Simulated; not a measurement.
**CdTe: second-harmonic generation and kin**

How strongly does CdTe double the frequency of light? The cell comes from an older database entry, whose edges can differ from later determinations, mostly by under a per cent.

Calculated with an electronic-structure code; DFT, PBE, plane-wave PAW, default files, scalar-relativistic, independent-particle optical response without local fields.

Report form: the programs' logs are mostly left out.

The database entry behind the starting cell differs from later determinations by our own check (an axis about 1.1 % short against later determinations), so it need not match the best structure at ambient conditions.

## 1. Set-up

It takes space group F-43m (No. 216, cubic). Conventional cell: a = 6.410 Å, b = 6.410 Å, c = 6.410 Å, α = 90.00°, β = 90.00°, γ = 90.00°. Nearest to Te lie 4 Cd at 2.78 Å. Nearest to Cd lie 4 Te at 2.78 Å. Farther neighbours and most contacts between anions are not listed.

## 2. Ground state and bands

The self-consistent density comes first; it also tells whether there is a gap, which decides the occupations and the need for a Drude term.

This step: DFT, PBE, plane-wave PAW, default files, scalar-relativistic, ground state.

The input, input.yaml:

```yaml
crystal:
  lattice:
    - [0.0, 3.205, 3.205]
    - [3.205, 0.0, 3.205]
    - [3.205, 3.205, 0.0]
  atoms:
    - { symbol: Te, position: [0.75, 0.75, 0.75] }
    - { symbol: Cd, position: [0.0, 0.0, 0.0] }
kpoints:
  mp_grid: { grid: [6, 6, 6] }
  band_path:
    path:
      - [[0.0, 0.0, 0.0], [0.5, 0.0, 0.5], [0.5, 0.25, 0.75], [0.375, 0.375, 0.75], [0.0, 0.0, 0.0], [0.5, 0.5, 0.5], [0.625, 0.25, 0.625], [0.5, 0.25, 0.75], [0.5, 0.5, 0.5], [0.375, 0.375, 0.75]]
      - [[0.625, 0.25, 0.625], [0.5, 0.0, 0.5]]
    npoints: 6
scf:
  occupations: { method: fermi_dirac, width: 0.05 }
  n_extra_bands: 6
hamiltonian:
  xc: pbe
  pseudopotentials: { kind: paw }
output:
  forces: true
  stress: true
  populations: true
  write_bands: true
  write_density: true
  write_potential: true
  elf: true
  volumetric_format: npy
```

On the command line:

```sh
$ dft run input.yaml --threads 4 --pin off --max-ram 8192MiB --backend cpu --events-out ev --progress --plain --runs-dir out
```

Wall time 2.7 s (4 threads of AMD EPYC 7R43, shared host); peak memory 0.43 GiB; 6.4 s of CPU time.

Read-outs, printed or worked out from the files:

* free energy: -15235.2531 eV
* Fermi energy: 8.406 eV
* gap by band count: 0.8718 eV
* electrons: 36
* symmetry operations: 24
* pressure: 4.259 GPa
* volume: 65.84 Å³
* gap on the path: 0.8718 eV
* least direct gap on the path: 0.8718 eV

There is a gap, 0.87 eV on the path. The cell is left with a pressure of 4.3 GPa, as it stands unrelaxed at this level.

## 3. Spectrum

With the density converged, the vertical transitions are summed over the zone.

This step: DFT, PBE, plane-wave PAW, default files, scalar-relativistic, independent-particle optical response without local fields.

input.yaml, the sections that differ from step 2:

```yaml
kpoints:
  mp_grid: { grid: [6, 6, 6] }
scf:
  occupations: { method: fixed }
output:
  optics:
    e_range: [0, 20]
    de: 0.05
    sigma: 0.1
    nscf_kmesh: { grid: [8, 8, 8] }
    bands: { spectra_wanted_up_to: 20 }
# crystal, hamiltonian: as in step 2
```

Elapsed: 13 s, on 4 threads; peak memory 0.81 GiB.

Read-outs, printed or worked out from the files:

| Item | Value |
| --- | --- |
| electronic dielectric constant ε∞, mean over x, y and z (by symmetry where fewer were run) | 9.007 |
| absorption onset, first axis (α over 10⁴ cm⁻¹, or the direct gap if that lies higher) | 0.9528 eV |
| main peak of Im epsilon, first axis | 4.531 eV |
| centre of weight of the strongest loss peak in the window | 13.63 eV |
| photocurrent from vertical transitions in a film 500 nm thick on a perfect mirror (two passes), AM1.5G, no front reflection, all carriers collected | 48.85 mA/cm² |
| least direct gap on the mesh | 0.8718 eV |
| bands summed | 50 |
| spectra valid up to | 29.71 eV |
| program's estimate of the k-sum error in Im epsilon | 0.18 % |
| electrons in the f-sum | 20.18 |

The Im ε, any direction has structure finer than the step of the table below, so its rows give means over 0.5 eV, whole bins alone (the curve runs from 0 to 20 eV). Peaks (eV: height): 2.80: 9.86, 4.55: 22.3, 5.80: 10.8.

The Im ε, any direction by photon energy; means over each step:

```
photon energy (eV)  Im ε, any direction
               0.5              0.00130
               1.0                0.755
               1.5                 1.63
               2.0                 2.37
               2.5                 5.58
               3.0                 8.85
               3.5                 7.20
               4.0                 7.73
               4.5                 17.5
               5.0                 10.2
               5.5                 7.48
               6.0                 8.92
               6.5                 5.56
               7.0                 4.11
               7.5                 2.98
               8.0                 2.04
               8.5                 1.67
               9.0                 1.46
               9.5                 1.24
              10.0                0.988
              10.5                0.958
              11.0                0.942
              11.5                0.880
              12.0                0.627
              12.5                0.640
              13.0                0.774
              13.5                0.722
              14.0                0.727
              14.5                0.489
              15.0                0.420
              15.5                0.426
              16.0                0.435
              16.5                0.445
              17.0                0.390
              17.5                0.354
              18.0                0.365
              18.5                0.382
              19.0                0.414
              19.5                0.416
```

## 4. Second-order susceptibility

Perturbation theory gives the static χ(2) as a third derivative of the energy, with local fields and without empty bands; it vanishes with a centre of inversion.

This step: DFT, PBE, plane-wave PAW, default files, scalar-relativistic, static second-order response by perturbation theory.

input.yaml, the sections that differ from step 3:

```yaml
dielectric:
  raman: true
# crystal, kpoints, scf, hamiltonian: as in step 3
# output: removed
```

The job ended after 93 s (4 threads; peak memory 1 GiB).

Numbers from this step:

| Item | Value |
| --- | --- |
| largest chi(2) component at low energy | 179.3 pm/V |

Static second-order susceptibility; symmetry ties some of these components together. Chi2, by row:

```
component  χ(2) (pm/V)  d (pm/V)
      xyz       -179.3    -89.65
```

## 5. Summary of results

```
gap on the path                                                                                                                                     : 0.872 eV
least direct gap on the path                                                                                                                        : 0.872 eV
electronic dielectric constant ε∞, mean over x, y and z (by symmetry where fewer were run) (independent particles)                                  : 9.01
absorption onset, first axis (α over 10⁴ cm⁻¹, or the direct gap if that lies higher)                                                               : 0.953 eV
main peak of Im epsilon, first axis                                                                                                                 : 4.53 eV
centre of weight of the strongest loss peak in the window, first axis                                                                               : 13.6 eV
photocurrent from vertical transitions in a film 500 nm thick on a perfect mirror (two passes), AM1.5G, no front reflection, all carriers collected : 48.8 mA/cm²
largest chi(2) component at low energy (second-order susceptibility)                                                                                : 179 pm/V
```

**Reading.** The largest component at low energy is 179 pm/V. In the base spectrum excitons and phonon-assisted transitions are missing, and so are local fields; PBE gaps are as a rule too small, which pulls the onset down and ε∞ up. In the base run ε includes the program's bounded estimate of what the bands above those summed add. Spin-orbit coupling is left out although heavy atoms are present.

[Logs are printed without paths, hosts, clocks, repeated set-up lines and the standing remarks that a program may print on its own settings, such as how far it seeks lower states.]

[Hosts, paths, dates, database ids (printed as entryN), source tags and the programs' standing remarks are cut or masked in the printed files.]
